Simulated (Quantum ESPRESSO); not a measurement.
**Grüneisen parameters and expansion of AlAs (F-43m)**

Aim: how the vibrations of AlAs shift with volume, and the expansion that follows.

Measurements to reproduce:
- heat capacity C_P per formula unit 45.8 J/mol/K and bulk modulus 77 GPa near room temperature (given in “High-Throughput Prediction of Finite-Temperature Properties using the Quasi-Harmonic Approximation”, 2016, arXiv:1603.06924)

Main program and level: Quantum ESPRESSO 7.5; DFT LDA, scalar-relativistic, plane waves, PseudoDojo norm-conserving pseudopotentials.

## Step 1: The starting structure

Symmetry: F-43m, No. 216, cubic system. The conventional cell has a = 5.661 Å, b = 5.661 Å, c = 5.661 Å, α = 90.00°, β = 90.00°, γ = 90.00°. Nearest to Al lie 4 As at 2.45 Å. Nearest to As lie 4 Al at 2.45 Å. Farther neighbours are not listed.

Coordinates:

```cif
data_structure
_symmetry_space_group_name_H-M 'P 1'
_symmetry_Int_Tables_number 1
_cell_length_a 4.0028
_cell_length_b 4.0028
_cell_length_c 4.0028
_cell_angle_alpha 60.000
_cell_angle_beta 60.000
_cell_angle_gamma 60.000
_cell_volume 45.35
loop_
_atom_site_label
_atom_site_type_symbol
_atom_site_fract_x
_atom_site_fract_y
_atom_site_fract_z
_atom_site_occupancy
Al1 Al 0.00000 0.00000 0.00000 1
As2 As 0.25000 0.25000 0.25000 1
```

## Step 2: A first coarse run

A cheap single point shows whether the cell is a metal or an insulator and how far it is from rest; that sets the k-mesh and the occupations of what follows.

probe.in reads:

```
&control
   calculation = 'scf'
   prefix = 'x'
   outdir = './tmp'
   pseudo_dir = './pseudo'
   tprnfor = .true.
   tstress = .true.
   verbosity = 'high'
/
&system
   ibrav = 0
   nat = 2
   ntyp = 2
   ecutwfc = 80.0
   occupations = 'smearing'
   smearing = 'gaussian'
   degauss = 0.01
/
&electrons
   conv_thr = 1.0d-07
   mixing_beta = 0.7
   electron_maxstep = 100
/
ATOMIC_SPECIES
 Al     26.9815  Al.upf
 As     74.9216  As.upf
CELL_PARAMETERS angstrom
     0.000000000    2.830400000    2.830400000
     2.830400000    0.000000000    2.830400000
     2.830400000    2.830400000    0.000000000
ATOMIC_POSITIONS crystal
 Al     0.000000000   0.000000000   0.000000000
 As     0.250000000   0.250000000   0.250000000
K_POINTS automatic
 6 6 6 0 0 0
```

Launch:

```sh
OMP_NUM_THREADS=1 mpirun -n 8 pw.x -nk 8 -in probe.in > probe.out
```

Log:

```text
Program PWSCF v.7.5

     This program is part of the open-source Quantum ESPRESSO suite
     for quantum simulation of materials; please cite
         "P. Giannozzi et al., J. Phys.:Condens. Matter 21 395502 (2009);
         "P. Giannozzi et al., J. Phys.:Condens. Matter 29 465901 (2017);
         "P. Giannozzi et al., J. Chem. Phys. 152 154105 (2020);
     in publications or presentations arising from this work. More details at

     Message from routine setup:
     using ibrav=0 with symmetry is DISCOURAGED, use correct ibrav instead

     G-vector sticks info
     --------------------
     sticks:   dense  smooth     PW     G-vecs:    dense   smooth      PW
     Sum        1261    1261    367                29603    29603    4645

     Using Slab Decomposition

     bravais-lattice index     =            0
     lattice parameter (alat)  =       7.5642  a.u.
     unit-cell volume          =     306.0343 (a.u.)^3
     number of atoms/cell      =            2
     number of atomic types    =            2
     number of electrons       =        18.00
     number of Kohn-Sham states=           13
     kinetic-energy cutoff     =      80.0000  Ry
     charge density cutoff     =     320.0000  Ry
     scf convergence threshold =      1.0E-07
     mixing beta               =       0.7000
     number of iterations used =            8  plain     mixing
     Exchange-correlation= SLA  PW   NOGX NOGC
                           (   1   4   0   0   0   0   0)

     celldm(1)=   7.564177  celldm(2)=   0.000000  celldm(3)=   0.000000
     celldm(4)=   0.000000  celldm(5)=   0.000000  celldm(6)=   0.000000

     crystal axes: (cart. coord. in units of alat)
               a(1) = (   0.000000   0.707107   0.707107 )
               a(2) = (   0.707107   0.000000   0.707107 )
               a(3) = (   0.707107   0.707107   0.000000 )

     reciprocal axes: (cart. coord. in units 2 pi/alat)
               b(1) = ( -0.707107  0.707107  0.707107 )
               b(2) = (  0.707107 -0.707107  0.707107 )
               b(3) = (  0.707107  0.707107 -0.707107 )

     PseudoPot. # 1 for Al read from file:
     ./pseudo/Al.upf
     Pseudo is Norm-conserving + core correction, Zval =  3.0
     Using radial grid of 1854 points,  6 beta functions with:
                l(1) =   0
                l(2) =   0
                l(3) =   1
                l(4) =   1
                l(5) =   2
                l(6) =   2

     PseudoPot. # 2 for As read from file:
     ./pseudo/As.upf
     Pseudo is Norm-conserving + core correction, Zval = 15.0
     Using radial grid of 1326 points,  6 beta functions with:
                l(1) =   0
                l(2) =   0
                l(3) =   1
                l(4) =   1
                l(5) =   2
                l(6) =   2

     atomic species   valence    mass     pseudopotential
     Al                3.00    26.98150     Al( 1.00)
     As               15.00    74.92160     As( 1.00)

     24 Sym. Ops. (no inversion) found

                                    s                        frac. trans.

      isym =  1     identity

 cryst.   s( 1) = (     1          0          0      )
                  (     0          1          0      )
                  (     0          0          1      )

 cart.    s( 1) = (  1.0000000 -0.0000000  0.0000000 )
                  ( -0.0000000  1.0000000  0.0000000 )
                  ( -0.0000000  0.0000000  1.0000000 )

      isym =  2     180 deg rotation - cart. axis [0,0,1]

 cryst.   s( 2) = (     0          1         -1      )
                  (     1          0         -1      )
                  (     0          0         -1      )

 cart.    s( 2) = ( -1.0000000  0.0000000  0.0000000 )
                  (  0.0000000 -1.0000000  0.0000000 )
                  (  0.0000000 -0.0000000  1.0000000 )

      isym =  3     180 deg rotation - cart. axis [0,1,0]

 cryst.   s( 3) = (     0         -1          1      )
                  (     0         -1          0      )
                  (     1         -1          0      )

 cart.    s( 3) = ( -1.0000000 -0.0000000 -0.0000000 )
                  (  0.0000000  1.0000000 -0.0000000 )
                  (  0.0000000  0.0000000 -1.0000000 )

      isym =  4     180 deg rotation - cart. axis [1,0,0]

 cryst.   s( 4) = (    -1          0          0      )
                  (    -1          0          1      )
                  (    -1          1          0      )

 cart.    s( 4) = (  1.0000000  0.0000000 -0.0000000 )
                  ( -0.0000000 -1.0000000 -0.0000000 )
                  ( -0.0000000 -0.0000000 -1.0000000 )

      isym =  5     120 deg rotation - cart. axis [-1,-1,-1]

 cryst.   s( 5) = (     0          0          1      )
[...]
cart.    s( 5) = (  0.0000000  1.0000000 -0.0000000 )
[...]
isym =  6     120 deg rotation - cart. axis [-1,1,1]

 cryst.   s( 6) = (     1         -1          0      )
[...]
cart.    s( 6) = ( -0.0000000 -1.0000000 -0.0000000 )
[...]
isym =  7     120 deg rotation - cart. axis [1,1,-1]

 cryst.   s( 7) = (    -1          1          0      )
[...]
cart.    s( 7) = ( -0.0000000  1.0000000  0.0000000 )
[...]
isym =  8     120 deg rotation - cart. axis [1,-1,1]

 cryst.   s( 8) = (     0          0         -1      )
[...]
cart.    s( 8) = (  0.0000000 -1.0000000  0.0000000 )
[...]
isym =  9     120 deg rotation - cart. axis [1,1,1]

 cryst.   s( 9) = (     0          1          0      )
[...]
cart.    s( 9) = ( -0.0000000  0.0000000  1.0000000 )
[...]
isym = 10     120 deg rotation - cart. axis [-1,1,-1]

 cryst.   s(10) = (    -1          0          1      )
[...]
cart.    s(10) = (  0.0000000 -0.0000000  1.0000000 )
[...]
isym = 11     120 deg rotation - cart. axis [1,-1,-1]

 cryst.   s(11) = (     1          0         -1      )
[...]
cart.    s(11) = (  0.0000000  0.0000000 -1.0000000 )
[...]
isym = 12     120 deg rotation - cart. axis [-1,-1,1]

 cryst.   s(12) = (     0         -1          0      )
[...]
cart.    s(12) = ( -0.0000000 -0.0000000 -1.0000000 )
[...]
isym = 13     inv. 180 deg rotation - cart. axis [1,1,0]

 cryst.   s(13) = (     1          0         -1      )
[...]
cart.    s(13) = (  0.0000000 -1.0000000  0.0000000 )
[...]
1.0000   0.0000   0.0000   0.0000   0.0000

          k = 0.2357 0.0000-0.0000 (  3675 PWs)   bands (ev):

   -28.3079 -28.3072 -28.3072 -28.2958 -28.2954  -5.3079   4.2009   5.4697
     5.4697   9.4785  10.0400  11.8349  11.8349

     occupation numbers
     1.0000   1.0000   1.0000   1.0000   1.0000   1.0000   1.0000   1.0000
     1.0000   0.0000   0.0000   0.0000   0.0000

          k = 0.3536 0.1179-0.1179 (  3700 PWs)   bands (ev):

   -28.3078 -28.3068 -28.3067 -28.2958 -28.2953  -4.7598   2.3759   4.8137
     5.0249   9.2597  10.6677  11.7488  12.4332

     occupation numbers
     1.0000   1.0000   1.0000   1.0000   1.0000   1.0000   1.0000   1.0000
     1.0000   0.0000   0.0000   0.0000   0.0000

          k =-0.2357-0.4714 0.4714 (  3704 PWs)   bands (ev):

   -28.3075 -28.3067 -28.3065 -28.2957 -28.2953  -4.1545   0.9707   4.1249
     4.9913   9.1301  10.9545  12.0033  13.3002

     occupation numbers
     1.0000   1.0000   1.0000   1.0000   1.0000   1.0000   1.0000   1.0000
     1.0000   0.0000   0.0000   0.0000   0.0000

          k =-0.1179-0.3536 0.3536 (  3702 PWs)   bands (ev):

   -28.3073 -28.3068 -28.3067 -28.2955 -28.2955  -4.3198   1.3176   3.9196
     5.3742   9.4415  11.0417  11.6668  13.5967

     occupation numbers
     1.0000   1.0000   1.0000   1.0000   1.0000   1.0000   1.0000   1.0000
     1.0000   0.0000   0.0000   0.0000   0.0000

          k = 0.0000-0.2357 0.2357 (  3703 PWs)   bands (ev):

[...]
occupation numbers
[...]
k = 0.4714 0.0000-0.0000 (  3691 PWs)   bands (ev):

[...]
occupation numbers
[...]
k =-0.1179-0.5893 0.5893 (  3692 PWs)   bands (ev):

[...]
occupation numbers
[...]
k =-0.0000-0.4714 0.4714 (  3717 PWs)   bands (ev):

[...]
occupation numbers
[...]
k =-0.7071 0.0000 0.0000 (  3692 PWs)   bands (ev):

   -28.3084 -28.3058 -28.3058 -28.2962 -28.2948  -3.7201   0.8101   4.0807
     4.0807   7.6019   8.4627  16.4504  16.4504

     occupation numbers
     1.0000   1.0000   1.0000   1.0000   1.0000   1.0000   1.0000   1.0000
     1.0000   0.0000   0.0000   0.0000   0.0000

          k =-0.2357-0.4714 0.7071 (  3694 PWs)   bands (ev):

   -28.3077 -28.3066 -28.3063 -28.2958 -28.2952  -4.2074   1.5903   3.5204
     4.6015   9.8537  10.7153  11.3380  14.1094

     occupation numbers
     1.0000   1.0000   1.0000   1.0000   1.0000   1.0000   1.0000   1.0000
     1.0000   0.0000   0.0000   0.0000   0.0000

          k =-0.1179-0.3536 0.5893 (  3698 PWs)   bands (ev):

   -28.3073 -28.3069 -28.3060 -28.2957 -28.2952  -3.8539   1.1168   3.0632
     4.2203  10.1190  10.7568  12.8851  13.5940

     occupation numbers
     1.0000   1.0000   1.0000   1.0000   1.0000   1.0000   1.0000   1.0000
     1.0000   0.0000   0.0000   0.0000   0.0000

          k =-0.7071 0.2357 0.0000 (  3700 PWs)   bands (ev):

   -28.3078 -28.3064 -28.3058 -28.2960 -28.2950  -3.6967   1.0499   3.3051
     3.5542   9.3506  10.2946  13.2929  14.0059

     occupation numbers
     1.0000   1.0000   1.0000   1.0000   1.0000   1.0000   1.0000   1.0000
     1.0000   0.0000   0.0000   0.0000   0.0000

     the Fermi energy is     6.8684 ev

!    total energy              =    -216.74324414 Ry
     estimated scf accuracy    <          2.4E-09 Ry
     smearing contrib. (-TS)   =      -0.00000000 Ry
     internal energy E=F+TS    =    -216.74324414 Ry

     The total energy is F=E-TS. E is the sum of the following terms:
     one-electron contribution =    -135.68647187 Ry
     hartree contribution      =      74.97152367 Ry
     xc contribution           =     -48.98956989 Ry
     ewald contribution        =    -107.03872604 Ry

     convergence has been achieved in   6 iterations

     Forces acting on atoms (cartesian axes, Ry/au):

     atom    1 type  1   force =     0.00000000    0.00000000    0.00000000
     atom    2 type  2   force =    -0.00000000    0.00000000    0.00000000
     The non-local contrib.  to forces
     atom    1 type  1   force =    -0.00000000   -0.00000000   -0.00000000
     atom    2 type  2   force =     0.00000000    0.00000000    0.00000000
     The ionic contribution  to forces
     atom    1 type  1   force =     0.00000000    0.00000000    0.00000000
     atom    2 type  2   force =     0.00000000   -0.00000000    0.00000000
     The local contribution  to forces
     atom    1 type  1   force =     0.00000000    0.00000000    0.00000000
     atom    2 type  2   force =    -0.00000000   -0.00000000   -0.00000000
     The core correction contribution to forces
     atom    1 type  1   force =     0.00000000   -0.00000000   -0.00000000
     atom    2 type  2   force =    -0.00000000   -0.00000000   -0.00000000
     The Hubbard contrib.    to forces
     atom    1 type  1   force =     0.00000000    0.00000000    0.00000000
     atom    2 type  2   force =     0.00000000    0.00000000    0.00000000
     The SCF correction term to forces
     atom    1 type  1   force =     0.00000000   -0.00000000   -0.00000000
     atom    2 type  2   force =     0.00000000    0.00000000   -0.00000000

     Total force =     0.000000     Total SCF correction =     0.000000

     Computing stress (Cartesian axis) and pressure

          total   stress  (Ry/bohr**3)                   (kbar)     P=      -15.22
  -0.00010346  -0.00000000  -0.00000000          -15.22       -0.00       -0.00
  -0.00000000  -0.00010346  -0.00000000           -0.00      -15.22       -0.00
  -0.00000000  -0.00000000  -0.00010346           -0.00       -0.00      -15.22

     kinetic stress (kbar)  49257.18      0.00      0.00
                                0.00  49257.18      0.00
                                0.00      0.00  49257.18

     local   stress (kbar)  -4012.92      0.00      0.00
                                0.00  -4012.92      0.00
                                0.00      0.00  -4012.92

     nonloc. stress (kbar) -34620.76      0.00      0.00
                               -0.00 -34620.76      0.00
                                0.00      0.00 -34620.76

     hartree stress (kbar)  12012.48      0.00      0.00
                                0.00  12012.48      0.00
                                0.00      0.00  12012.48

     exc-cor stress (kbar)   7138.14      0.00      0.00
                                0.00   7138.14      0.00
                                0.00      0.00   7138.14

     corecor stress (kbar) -12638.82      0.00      0.00
                                0.00 -12638.82      0.00
                                0.00      0.00 -12638.82

     ewald   stress (kbar) -17150.52      0.00     -0.00
                                0.00 -17150.52      0.00
                               -0.00      0.00 -17150.52

     hubbard stress (kbar)      0.00      0.00      0.00
                                0.00      0.00      0.00
                                0.00      0.00      0.00

     DFT-D   stress (kbar)      0.00      0.00      0.00
[...]
XDM     stress (kbar)      0.00      0.00      0.00
[...]
dft-nl  stress (kbar)      0.00      0.00      0.00
                                0.00      0.00      0.00
                                0.00      0.00      0.00

     TS-vdW  stress (kbar)      0.00      0.00      0.00
                                0.00      0.00      0.00
                                0.00      0.00      0.00

     MDB     stress (kbar)      0.00      0.00      0.00
                                0.00      0.00      0.00
                                0.00      0.00      0.00

     3D-RISM stress (kbar)      0.00      0.00      0.00
                                0.00      0.00      0.00
                                0.00      0.00      0.00

     Writing all to output data dir ./tmp/x.save/ :
     XML data file, charge density, pseudopotentials, collected wavefunctions

   JOB DONE.
```

The job ended after 2.4 s (8 MPI ranks of Arm Neoverse V1, shared host).

Numbers from this step:

- volume per atom: 22.67 Å³
- pressure: -1.522 GPa
- gap on the k-mesh: 1.349 eV

The start is under -1.5 GPa at this level and looks like an insulator or semiconductor on this mesh.

[end of part 1 of 8]

[Logs are printed without paths, hosts, clocks, repeated set-up lines and the standing remarks that a program may print on its own settings, such as how far it seeks lower states.]

[Hosts, paths, dates, database ids (printed as entryN), source tags and the programs' standing remarks are cut or masked in the printed files.]

[A step with changed settings may run another functional than the one named; its input shows which.]

[Of the runs on displaced cells, only some may be shown.]
